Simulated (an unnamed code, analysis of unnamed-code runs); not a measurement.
# LiTaF6 (R-3): V_Ta, q = 0

One charge state (0) of a vacancy in LiTaF6 (R-3), run in a cell of 64 host atoms with 1 Ta taken out.

Program: the unnamed code. Level of theory: plane-wave PAW DFT, PBEsol; relaxation and single points of a defect supercell. Results are calculated unless marked as measured.

**1. Starting point**

The cell holds 63 atoms: 8 Li, 7 Ta and 48 F. Cell: a = 11.134 Å, b = 11.134 Å, c = 11.134 Å, α = 60.0°, β = 60.0°, γ = 60.0°. It derives from LiTaF6 (space group R-3). Nearest the centre at fractional (0.500, 0.500, 0.500): F13 at 1.91 Å, F19 at 1.91 Å, F56 at 1.91 Å, F36 at 1.91 Å, F31 at 1.91 Å, F46 at 1.91 Å, Li9 at 3.94 Å, Li17 at 3.94 Å.

The host's dielectric constants go in as inputs: 2.05 for the electrons alone, 6.02 with the ions, from a response run on this crystal (DFPT, PBEsol) at that run's own cell.

The cell's shortest repeat is 11.1 Å.

Spin is on, and the cell's moment is fixed at 3 μB.

**2. Geometry, PBEsol**

Each atom starts 0.05 Å or so off its site in a random direction: a symmetric start keeps its symmetry, and would miss off-centre moves and Jahn–Teller distortions. Forces are taken at the zone centre alone. The moment is locked at 3 μB to get this spin state; other moments, where tried, are runs of their own.

Input file q0_M3.relax_smeared/input.yaml:

```yaml
crystal:
  lattice:
    - [5.56337654, 3.21201698, 9.09339948]
    - [-5.56337654, 3.21201698, 9.09339948]
    - [0.0, -6.42403385, 9.09339952]
  atoms:
    - { symbol: Li, position: [0.25, 0.25, 0.25] }
    - { symbol: Ta, position: [0.0, 0.0, 0.0] }
    - { symbol: F, position: [0.37582076, 0.12111146, 0.38199118] }
    - { symbol: F, position: [0.12111146, 0.38199118, 0.37582076] }
    - { symbol: F, position: [0.38199118, 0.37582076, 0.12111146] }
    - { symbol: F, position: [0.12417924, 0.37888854, 0.11800882] }
    - { symbol: F, position: [0.37888854, 0.11800882, 0.12417924] }
    - { symbol: F, position: [0.11800882, 0.12417924, 0.37888854] }
    - { symbol: Li, position: [0.25, 0.25, 0.75] }
    - { symbol: Ta, position: [0.0, 0.0, 0.5] }
    - { symbol: F, position: [0.37582076, 0.12111146, 0.88199118] }
    - { symbol: F, position: [0.12111146, 0.38199118, 0.87582076] }
    - { symbol: F, position: [0.38199118, 0.37582076, 0.62111146] }
    - { symbol: F, position: [0.12417924, 0.37888854, 0.61800882] }
    - { symbol: F, position: [0.37888854, 0.11800882, 0.62417924] }
    - { symbol: F, position: [0.11800882, 0.12417924, 0.87888854] }
    - { symbol: Li, position: [0.25, 0.75, 0.25] }
    - { symbol: Ta, position: [0.0, 0.5, 0.0] }
    - { symbol: F, position: [0.37582076, 0.62111146, 0.38199118] }
    - { symbol: F, position: [0.12111146, 0.88199118, 0.37582076] }
    - { symbol: F, position: [0.38199118, 0.87582076, 0.12111146] }
    - { symbol: F, position: [0.12417924, 0.87888854, 0.11800882] }
    - { symbol: F, position: [0.37888854, 0.61800882, 0.12417924] }
    - { symbol: F, position: [0.11800882, 0.62417924, 0.37888854] }
    - { symbol: Li, position: [0.25, 0.75, 0.75] }
    - { symbol: Ta, position: [0.0, 0.5, 0.5] }
    - { symbol: F, position: [0.37582076, 0.62111146, 0.88199118] }
    - { symbol: F, position: [0.12111146, 0.88199118, 0.87582076] }
    - { symbol: F, position: [0.38199118, 0.87582076, 0.62111146] }
    - { symbol: F, position: [0.12417924, 0.87888854, 0.61800882] }
    - { symbol: F, position: [0.37888854, 0.61800882, 0.62417924] }
    - { symbol: F, position: [0.11800882, 0.62417924, 0.87888854] }
    - { symbol: Li, position: [0.75, 0.25, 0.25] }
    - { symbol: Ta, position: [0.5, 0.0, 0.0] }
    - { symbol: F, position: [0.87582076, 0.12111146, 0.38199118] }
    - { symbol: F, position: [0.62111146, 0.38199118, 0.37582076] }
    - { symbol: F, position: [0.88199118, 0.37582076, 0.12111146] }
    - { symbol: F, position: [0.62417924, 0.37888854, 0.11800882] }
    - { symbol: F, position: [0.87888854, 0.11800882, 0.12417924] }
    - { symbol: F, position: [0.61800882, 0.12417924, 0.37888854] }
    - { symbol: Li, position: [0.75, 0.25, 0.75] }
    - { symbol: Ta, position: [0.5, 0.0, 0.5] }
    - { symbol: F, position: [0.87582076, 0.12111146, 0.88199118] }
    - { symbol: F, position: [0.62111146, 0.38199118, 0.87582076] }
    - { symbol: F, position: [0.88199118, 0.37582076, 0.62111146] }
    - { symbol: F, position: [0.62417924, 0.37888854, 0.61800882] }
    - { symbol: F, position: [0.87888854, 0.11800882, 0.62417924] }
    - { symbol: F, position: [0.61800882, 0.12417924, 0.87888854] }
    - { symbol: Li, position: [0.75, 0.75, 0.25] }
    - { symbol: Ta, position: [0.5, 0.5, 0.0] }
    - { symbol: F, position: [0.87582076, 0.62111146, 0.38199118] }
    - { symbol: F, position: [0.62111146, 0.88199118, 0.37582076] }
    - { symbol: F, position: [0.88199118, 0.87582076, 0.12111146] }
    - { symbol: F, position: [0.62417924, 0.87888854, 0.11800882] }
    - { symbol: F, position: [0.87888854, 0.61800882, 0.12417924] }
    - { symbol: F, position: [0.61800882, 0.62417924, 0.37888854] }
    - { symbol: Li, position: [0.75, 0.75, 0.75] }
    - { symbol: F, position: [0.87582076, 0.62111146, 0.88199118] }
    - { symbol: F, position: [0.62111146, 0.88199118, 0.87582076] }
    - { symbol: F, position: [0.88199118, 0.87582076, 0.62111146] }
    - { symbol: F, position: [0.62417924, 0.87888854, 0.61800882] }
    - { symbol: F, position: [0.87888854, 0.61800882, 0.62417924] }
    - { symbol: F, position: [0.61800882, 0.62417924, 0.87888854] }
  host:
    repeats: [2, 2, 2]
    atoms:
      - { symbol: Li, position: [0.5, 0.5, 0.5] }
      - { symbol: Ta, position: [0.0, 0.0, 0.0] }
      # ... 6 more atoms of the perfect host
basis:
  ecutwfc: 420
  xc_grid: 2
hamiltonian:
  xc: pbesol
kpoints:
  mp_grid: { grid: [1, 1, 1] }
magnetization:
  spin_polarized: true
  initial_magnetization: 3
  spin_locking: { lock_magnetization: hard }
scf:
  occupations: { method: fermi_dirac, width: 0.01 }
  max_iter: 80
output:
  forces: true
  charged_corrections:
    epsilon: 2.05
    static_epsilon: 6.02
    defect_position: [0.5, 0.5, 0.5]
relax:
  f_tol: 0.01
  max_steps: 80
  random_displacement: { amplitude: 0.05, seed: 1159 }
checkpoint:
  write: "../q0_M3.relax_smeared.run"
  compress: false
  write_wavefunctions: true
  write_every: 100000
```

Started as:

```bash
> dft run input.yaml --threads 4 --pin off --max-ram 7536MiB --backend cpu --events-out ev --progress --plain --runs-dir out
```

Numbers of over 12 decimals in the logs are rounded to 6 here.

The program printed:

```text
[... repeated set-up lines and file paths are left out, and long positions are rounded to six places ...]
Engine: dft, aarch64-unknown-linux-gnu
Pseudopotentials: kind: paw
Pseudopotential: Li, paw, valence charge 3, recommended cutoff 420 eV (normal), Li.paw
Pseudopotential: Ta, paw, valence charge 13, recommended cutoff 420 eV (normal), Ta.paw
Pseudopotential: F, paw, valence charge 7, recommended cutoff 420 eV (normal), F.paw
Functional definition: PBEsol
  exchange = pbesol_x
  correlation = pbesol_c
Crystal: 63 atoms, lattice volume = 974.976 Å³
Basis set: ecut = 420 eV, 19063 PW (Γ), exchange–correlation on 150×150×150 points (8 copies of the dense FFT grid, shifted against one another)
Bands: 290, of which v1, the nominal top of the filled ones, is band 226 counted from 1 (225 counted from 0)
Symmetry: 1 space group operations
k-points: 1
Non-local potential: Li, projectors of the file, l = 0: 3, l = 1: 2, l = 2: 1
Non-local potential: Ta, projectors of the file, l = 0: 3, l = 1: 2, l = 2: 2, l = 3: 1
Non-local potential: F, projectors of the file, l = 0: 2, l = 1: 2, l = 2: 1
PAW form: soft (Blöchl's): semilocal exchange-correlation on the pseudo side does not see the compensation charge
PAW frozen core: Ta, regenerated for the run's functional, and the local potential with it (the file was generated under x = pbe(κ = 0.804, μ = 0.219515), c = pbe(β = 0.066725))
PAW frozen core: F, regenerated for the run's functional, and the local potential with it (the file was generated under x = pbe(κ = 0.804, μ = 0.219515), c = pbe(β = 0.066725))
PAW one-centre angular grid: Li, 110 points (default); XC on 64 Gauss nodes
PAW one-centre angular grid: Ta, 590 points (default); XC on 64 Gauss nodes
PAW one-centre angular grid: F, 110 points (default); XC on 64 Gauss nodes
Initial density: superposition of atomic densities (chi_scale 0.1, normalization cell, long waves kept (reshape's long-wave potential 0.87 eV rms))
Starting moments: Σ|m| = 3 μB on 63 of 63 sites
Initial wavefunctions: pseudopotential atomic-orbital guess
Functional: x = pbesol(κ = 0.804, μ = 0.123457), c = pbesol(β = 0.046)
SCF iter   1: F=—  HF=-108725.583748 eV  |F-HF|=—  |Δ(HF+E_count)|=         —  Δρ=4.79e-2 (↑3.82e-2 ↓4.79e-2)  dr2=9.21e1  dr2_m=2.90e0  M=3.000 μB ∫|m|=3.620 μB  β_m=0.30  ethr=3.10e-3  ⟨swp⟩=6.0  Hψ=1960  notcnv=0  defer=82
preconditioner: auto → Resta (q_TF=auto, 2.399 Å⁻¹)  ε∞=5.3  [insulator: Δε(μ)=0.039 eV  Ē_g=9.849 eV  σ=0.010 eV  W_gap=0.75  n_scr=258 (ndim 8)  ℏωp=20.4 eV  f_vac=0.209  D(μ)=22.83/eV (n_scr^D=136)  ε∞_Penn≈5.3]
spin=Collinear: Resta preconditioning applied to the charge; magnetization (m = ρ↑ − ρ↓) channel mixes plain (no charge-response kernel on spin).
SCF iter   2: F=—  HF=-108718.678461 eV  |F-HF|=—  |Δ(HF+E_count)|=    6.91e0  Δρ=2.82e-2 (↑2.15e-2 ↓2.82e-2)  dr2=3.20e1  dr2_m=1.84e0  M=3.000 μB ∫|m|=3.721 μB  β_m=0.48  ethr=3.10e-3  ⟨swp⟩=3.0  Hψ=1094  notcnv=0  defer=110
SCF iter   3: F=—  HF=-108731.634564 eV  |F-HF|=—  |Δ(HF+E_count)|=    1.30e1  Δρ=1.01e-2 (↑8.32e-3 ↓1.01e-2)  dr2=4.26e0  dr2_m=3.02e-1  M=3.000 μB ∫|m|=3.827 μB  β_m=0.67  ethr=3.10e-3  ⟨swp⟩=3.0  Hψ=1116  notcnv=0  defer=113
SCF iter   4: F=—  HF=-108737.088368 eV  |F-HF|=—  |Δ(HF+E_count)|=    5.45e0  Δρ=4.67e-3 (↑4.67e-3 ↓4.32e-3)  dr2=1.30e0  dr2_m=3.76e-2  M=3.000 μB ∫|m|=3.904 μB  β_m=0.83  ethr=9.44e-4  ⟨swp⟩=3.5  Hψ=910  notcnv=0  defer=112
SCF iter   5: F=—  HF=-108737.135533 eV  |F-HF|=—  |Δ(HF+E_count)|=   4.72e-2  Δρ=4.08e-3 (↑4.08e-3 ↓3.63e-3)  dr2=1.57e-1  dr2_m=8.22e-2  M=3.000 μB ∫|m|=4.048 μB  β_m=0.86  ethr=2.87e-4  ⟨swp⟩=4.0  Hψ=1014  notcnv=0  defer=112
SCF iter   6: F=—  HF=-108737.629799 eV  |F-HF|=—  |Δ(HF+E_count)|=         —  Δρ=1.54e-2 (↑1.51e-2 ↓1.54e-2)  dr2=6.11e-1  dr2_m=1.53e0  M=3.000 μB ∫|m|=4.755 μB  β_m=1.00  ethr=3.48e-5  ⟨swp⟩=4.0  Hψ=927  notcnv=0  defer=112  κ⁻¹=5.6e-4(r=4)
SCF iter   7: F=—  HF=-108737.445019 eV  |F-HF|=—  |Δ(HF+E_count)|=   1.85e-1  Δρ=3.93e-3 (↑2.54e-3 ↓3.93e-3)  dr2=1.22e-1  dr2_m=5.12e-2  M=3.000 μB ∫|m|=4.842 μB  β_m=0.86  ethr=1.11e-5  ⟨swp⟩=3.5  Hψ=1301  notcnv=0  defer=112
SCF iter   8: F=—  HF=-108737.458270 eV  |F-HF|=—  |Δ(HF+E_count)|=   1.33e-2  Δρ=2.61e-3 (↑1.58e-3 ↓2.61e-3)  dr2=7.34e-2  dr2_m=1.31e-2  M=3.000 μB ∫|m|=4.870 μB  β_m=0.83  ethr=1.11e-5  ⟨swp⟩=3.5  Hψ=975  notcnv=0  defer=112
SCF iter   9: F=—  HF=-108737.456883 eV  |F-HF|=—  |Δ(HF+E_count)|=   1.39e-3  Δρ=1.78e-3 (↑6.84e-4 ↓1.78e-3)  dr2=1.89e-2  dr2_m=7.17e-3  M=3.000 μB ∫|m|=4.873 μB  β_m=0.90  ethr=1.11e-5  ⟨swp⟩=5.5  Hψ=1005  notcnv=0  defer=109
SCF iter  10: F=—  HF=-108737.462861 eV  |F-HF|=—  |Δ(HF+E_count)|=   5.98e-3  Δρ=1.36e-3 (↑4.60e-4 ↓1.36e-3)  dr2=7.49e-3  dr2_m=4.72e-3  M=3.000 μB ∫|m|=4.872 μB  β_m=0.95  ethr=4.19e-6  ⟨swp⟩=3.0  Hψ=983  notcnv=0  defer=109
SCF iter  11: F=—  HF=-108737.465766 eV  |F-HF|=—  |Δ(HF+E_count)|=   2.91e-3  Δρ=1.02e-3 (↑4.91e-4 ↓1.02e-3)  dr2=4.68e-3  dr2_m=2.71e-3  M=3.000 μB ∫|m|=4.879 μB  β_m=0.95  ethr=1.66e-6  ⟨swp⟩=4.0  Hψ=952  notcnv=0  defer=109
SCF iter  12: F=—  HF=-108737.468027 eV  |F-HF|=—  |Δ(HF+E_count)|=   2.26e-3  Δρ=7.87e-4 (↑2.27e-4 ↓7.87e-4)  dr2=3.07e-3  dr2_m=1.50e-3  M=3.000 μB ∫|m|=4.885 μB  β_m=0.99  ethr=1.04e-6  ⟨swp⟩=3.0  Hψ=950  notcnv=0  defer=109
SCF iter  13: F=—  HF=-108737.469255 eV  |F-HF|=—  |Δ(HF+E_count)|=   1.23e-3  Δρ=5.55e-4 (↑2.75e-4 ↓5.55e-4)  dr2=2.13e-3  dr2_m=6.53e-4  M=3.000 μB ∫|m|=4.892 μB  β_m=0.99  ethr=6.81e-7  ⟨swp⟩=2.0  Hψ=931  notcnv=0  defer=109
SCF iter  14: F=—  HF=-108737.469475 eV  |F-HF|=—  |Δ(HF+E_count)|=   2.21e-4  Δρ=3.95e-4 (↑1.33e-4 ↓3.95e-4)  dr2=9.94e-4  dr2_m=3.62e-4  M=3.000 μB ∫|m|=4.895 μB  β_m=1.00  ethr=4.72e-7  ⟨swp⟩=2.0  Hψ=974  notcnv=0  defer=109
SCF iter  15: F=—  HF=-108737.469789 eV  |F-HF|=—  |Δ(HF+E_count)|=   3.14e-4  Δρ=2.39e-4 (↑1.86e-4 ↓2.39e-4)  dr2=5.46e-4  dr2_m=1.66e-4  M=3.000 μB ∫|m|=4.896 μB  β_m=1.00  ethr=2.20e-7  ⟨swp⟩=2.0  Hψ=928  notcnv=0  defer=109
SCF iter  16: F=—  HF=-108737.469845 eV  |F-HF|=—  |Δ(HF+E_count)|=   5.54e-5  Δρ=2.37e-4 (↑7.96e-5 ↓2.37e-4)  dr2=4.30e-4  dr2_m=1.16e-4  M=3.000 μB ∫|m|=4.896 μB  β_m=1.00  ethr=1.21e-7  ⟨swp⟩=2.0  Hψ=976  notcnv=0  defer=109
SCF iter  17: F=—  HF=-108737.469911 eV  |F-HF|=—  |Δ(HF+E_count)|=   6.58e-5  Δρ=1.57e-4 (↑4.74e-5 ↓1.57e-4)  dr2=1.55e-4  dr2_m=5.61e-5  M=3.000 μB ∫|m|=4.896 μB  β_m=1.00  ethr=9.53e-8  ⟨swp⟩=2.0  Hψ=937  notcnv=0  defer=109
[...]
relax step  23: F+E_penalty+E_count = -108742.20281811 eV  Δ(F+E_penalty+E_count) = -1.623e-3 eV  max|allowed force component| = 3.067e-2 eV/Å  Δτ_max = 0.0429 Å  (8 SCF iters, dr2 threshold 2.60e-7 eV, accepted)
relax step  24: F+E_penalty+E_count = -108742.20074499 eV  Δ(F+E_penalty+E_count) = +2.073e-3 eV  max|allowed force component| = 2.149e-1 eV/Å  Δτ_max = 0.0580 Å  (8 SCF iters, dr2 threshold 3.57e-7 eV, rejected (line search))
relax step  25: F+E_penalty+E_count = -108742.20362015 eV  Δ(F+E_penalty+E_count) = -8.020e-4 eV  max|allowed force component| = 2.096e-2 eV/Å  Δτ_max = 0.0133 Å  (9 SCF iters, accepted)
relax step  26: F+E_penalty+E_count = -108742.20388943 eV  Δ(F+E_penalty+E_count) = -2.693e-4 eV  max|allowed force component| = 1.802e-2 eV/Å  Δτ_max = 0.0107 Å  (7 SCF iters, dr2 threshold 1.66e-7 eV, accepted)
relax step  27: F+E_penalty+E_count = -108742.20381762 eV  Δ(F+E_penalty+E_count) = +7.181e-5 eV  max|allowed force component| = 2.912e-2 eV/Å  Δτ_max = 0.0116 Å  (7 SCF iters, dr2 threshold 1.52e-7 eV, rejected (line search))
relax step  28: F+E_penalty+E_count = -108742.20388942 eV  Δ(F+E_penalty+E_count) = +8.367e-9 eV  max|allowed force component| = 1.795e-2 eV/Å  Δτ_max = 0.0000 Å  (7 SCF iters, accepted)
relax step  29: F+E_penalty+E_count = -108742.20382067 eV  Δ(F+E_penalty+E_count) = +6.875e-5 eV  max|allowed force component| = 2.909e-2 eV/Å  Δτ_max = 0.0114 Å  (7 SCF iters, dr2 threshold 2.38e-7 eV, rejected (line search))
SCF iter   1: F=—  HF=-108742.200444 eV  |F-HF|=—  |Δ(HF+E_count)|=         —  Δρ=1.01e-3 (↑5.82e-4 ↓1.01e-3)  dr2=2.07e-3  dr2_m=2.79e-3  M=3.000 μB ∫|m|=3.167 μB  β_m=0.65  ethr=3.15e-6  ⟨swp⟩=4.0  Hψ=1335  notcnv=0  defer=119
SCF iter   2: F=—  HF=-108742.203681 eV  |F-HF|=—  |Δ(HF+E_count)|=   3.24e-3  Δρ=3.59e-4 (↑2.17e-4 ↓3.59e-4)  dr2=2.26e-4  dr2_m=4.43e-4  M=3.000 μB ∫|m|=3.166 μB  β_m=0.64  ethr=4.59e-7  ⟨swp⟩=2.0  Hψ=1052  notcnv=0  defer=119
SCF iter   3: F=—  HF=-108742.203990 eV  |F-HF|=—  |Δ(HF+E_count)|=   3.09e-4  Δρ=5.10e-5 (↑4.80e-5 ↓5.10e-5)  dr2=2.72e-5  dr2_m=8.58e-6  M=3.000 μB ∫|m|=3.166 μB  β_m=0.63  ethr=5.02e-8  ⟨swp⟩=2.0  Hψ=964  notcnv=0  defer=119
SCF iter   4: F=—  HF=-108742.203991 eV  |F-HF|=—  |Δ(HF+E_count)|=   9.94e-7  Δρ=1.42e-5 (↑1.42e-5 ↓1.30e-5)  dr2=2.47e-6  dr2_m=4.92e-7  M=3.000 μB ∫|m|=3.166 μB  β_m=0.69  ethr=6.02e-9  ⟨swp⟩=2.0  Hψ=959  notcnv=0  defer=119
SCF iter   5: F=—  HF=-108742.203991 eV  |F-HF|=—  |Δ(HF+E_count)|=   4.92e-7  Δρ=5.25e-6 (↑3.41e-6 ↓5.25e-6)  dr2=4.28e-7  dr2_m=4.22e-8  M=3.000 μB ∫|m|=3.166 μB  β_m=0.73  ethr=5.48e-10  ⟨swp⟩=2.0  Hψ=988  notcnv=0  defer=119
SCF iter   6: F=—  HF=-108742.203992 eV  |F-HF|=—  |Δ(HF+E_count)|=   2.17e-7  Δρ=1.63e-6 (↑1.63e-6 ↓1.48e-6)  dr2=5.83e-8  dr2_m=4.00e-9  M=3.000 μB ∫|m|=3.166 μB  β_m=0.81  ethr=9.49e-11  ⟨swp⟩=2.0  Hψ=959  notcnv=0  defer=119
SCF iter   7: F=-108742.203992 eV  HF=-108742.203992 eV  |F-HF|=5.09e-10  |Δ(HF+E_count)|=   3.18e-8  Δρ=5.50e-7 (↑4.08e-7 ↓5.50e-7)  dr2=9.03e-9  dr2_m=2.31e-10  M=3.000 μB ∫|m|=3.166 μB  ethr=1.29e-11  ⟨swp⟩=1.0  Hψ=1605  notcnv=0
SCF 30 converged in 7 iterations: F = -108742.203992 eV  dr2 = 9.03e-9
relax step  30: F+E_penalty+E_count = -108742.20399163 eV  Δ(F+E_penalty+E_count) = -1.022e-4 eV  max|allowed force component| = 9.956e-3 eV/Å  Δτ_max = 0.0056 Å  (7 SCF iters, accepted)
NSCF: frozen V_eff on 1 k-points
the band table was solved once a step of the walk had ended and its energy, with any forces and stress, was formed, with the checks that follow a solve (2216 applications of the Hamiltonian). They found nothing against the state; [...]
SCF converged after 7 iterations
Stability checked in part: among states of this total moment the steps that led to this state did not find it unstable. No probe was made; neither looks for a lower state of another moment (fixed_total_moment; see scf.lower_state_search)
Magnetization: 3.0000 μB (227.0000 up, 224.0000 down)
Absolute magnetization: 3.1679 μB (∫|ρ↑−ρ↓|, with the PAW one-centre terms)
Spin contamination: 0.0091 ħ² per cell (⟨S²⟩ above its minimum at these occupations)
Per-site moments (μB) at R_I (Å): [(-1.2928393379771726e-7, 0.834023), (-9.974192917272796e-7, 0.780616), (5.208787369277031e-7, 0.785807), [... 60 left out ...]
Free energy (F): -108742.203992 eV
Harris-Foulkes:  -108742.203992 eV  (|F-HF|=5.09e-10)
Internal energy: -108742.203992 eV  (E = F + TS)
E sigma→0 (E₀):  -108742.203992 eV
Fermi energy:    0.410104 (↑ 1.238155, ↓ 0.410100) eV
--- Per-component energies (eV) ---
  E_band       = -5920.987923
  E_kinetic    = 12543.368044
  E_local      = -47254.087960  (includes V_loc(G=0)·N_el)
  E_nonlocal   = 3395.854035
  E_hartree    = 17896.920021
  E_xc         = -5338.970882
  E_vxc        = -6350.434458  (∫ρ·V_xc dr)
  E_paw        = -67353.240010  (= ΣΔE_a)
  E_vpaw       = -4049.626278  (= ΣTr[D̂ρ^β])
  E_aug_tail   = 0.098220  (compensation charges beyond the density's cutoff)
  E_ewald      = -22635.678231
  E_core_change = 3.532772  (= ΣΔE_core)
  E_smearing   = -0.000000  (= −TS)
  E_closure    = 0.000000  (closes the sum)
  Σ components = -108742.203992   (vs F -108742.203992, Δ=0.00e0)
--- Forces (eV/Å), atoms counted from 1 ---
  atom   1  Li    -0.00003886     0.00003378    -0.00012832
  atom   2  Ta     0.00193897     0.00561520    -0.00110920
  [... 10 atoms left out ...]
  atom  13  F     -0.00076260    -0.00119565     0.00030780
  [... 3 atoms left out ...]
  atom  17  Li    -0.00024781     0.00031126    -0.00019302
  [... 1 atom left out ...]
  atom  19  F     -0.00323645    -0.00995622    -0.00016348
  [... 5 atoms left out ...]
  atom  25  Li     0.00010490    -0.00028581     0.00022907
  [... 5 atoms left out ...]
  atom  31  F      0.00167771     0.00465480    -0.00051069
  [... 4 atoms left out ...]
  atom  36  F      0.00066081     0.00197501     0.00292441
  [... 4 atoms left out ...]
  atom  41  Li     0.00127349    -0.00139606     0.00034743
  [... 4 atoms left out ...]
  atom  46  F     -0.00245997     0.00062719    -0.00390311
  [... 2 atoms left out ...]
  atom  49  Li    -0.00002874     0.00004605    -0.00004219
  [... 6 atoms left out ...]
  atom  56  F      0.00275858     0.00493308     0.00012742
  [... 7 atoms left out ...]
  max |Σ_I F_I| component: 3.23e-5 eV/Å
--- Band table (eV) ---
  k-point 0 ↑: bands = ["-67.7097", "-67.6538", "-67.6428", "-67.6027", [... 282 left out ...] "11.8925", "11.9578", "12.5446", "12.6305"]
  k-point 0 ↓: bands = ["-67.7097", "-67.6539", "-67.6428", "-67.6027", [... 282 left out ...] "11.9094", "11.9861", "12.5627", "12.6569"]
--- Relaxed structure (30 steps of the walk, 26 accepted, 0 SCFs on fresh bases) ---
  F+E_penalty+E_count = -108742.20399163 eV   max|allowed force component| = 9.956e-3 eV/Å
  atoms:
    - { symbol: Li, position: [0.248030, 0.250155, 0.248958] }
    - { symbol: Ta, position: [0.002920, -6.421853753735621e-6, -0.016152] }
    [... 10 atoms left out ...]
    - { symbol: F, position: [0.360124, 0.410988, 0.707040] }
    [... 3 atoms left out ...]
    - { symbol: Li, position: [0.240565, 0.766909, 0.230477] }
    [... 1 atom left out ...]
    - { symbol: F, position: [0.486274, 0.633669, 0.426975] }
    [... 5 atoms left out ...]
    - { symbol: Li, position: [0.255352, 0.727740, 0.739748] }
    [... 5 atoms left out ...]
    - { symbol: F, position: [0.304908, 0.621164, 0.611270] }
    [... 4 atoms left out ...]
    - { symbol: F, position: [0.554410, 0.333244, 0.582686] }
    [... 4 atoms left out ...]
    - { symbol: Li, position: [0.746488, 0.253304, 0.740609] }
    [... 4 atoms left out ...]
    - { symbol: F, position: [0.661814, 0.408394, 0.598453] }
    [... 2 atoms left out ...]
    - { symbol: Li, position: [0.754099, 0.755858, 0.245645] }
    [... 6 atoms left out ...]
    - { symbol: F, position: [0.624138, 0.627660, 0.301722] }
    [... 7 atoms left out ...]
```

Run time: 7.7 min. Hardware: 4 threads of Arm Neoverse V2, shared host; peak memory 2 GiB.

(Part 1 of 2 ends here.)

[Logs are printed without paths, hosts, clocks, repeated set-up lines and the standing remarks that a program may print on its own settings, such as how far it seeks lower states.]

[Hosts, paths, dates, database ids (printed as entryN), source tags and the programs' standing remarks are cut or masked in the printed files.]

[A defect's name tells the site on which it was built; relaxed atoms can leave that site.]

[For some hosts the program warned that the k-mesh of the response run may be too coarse for force constants and the static dielectric constant; such warnings are not shown here.]
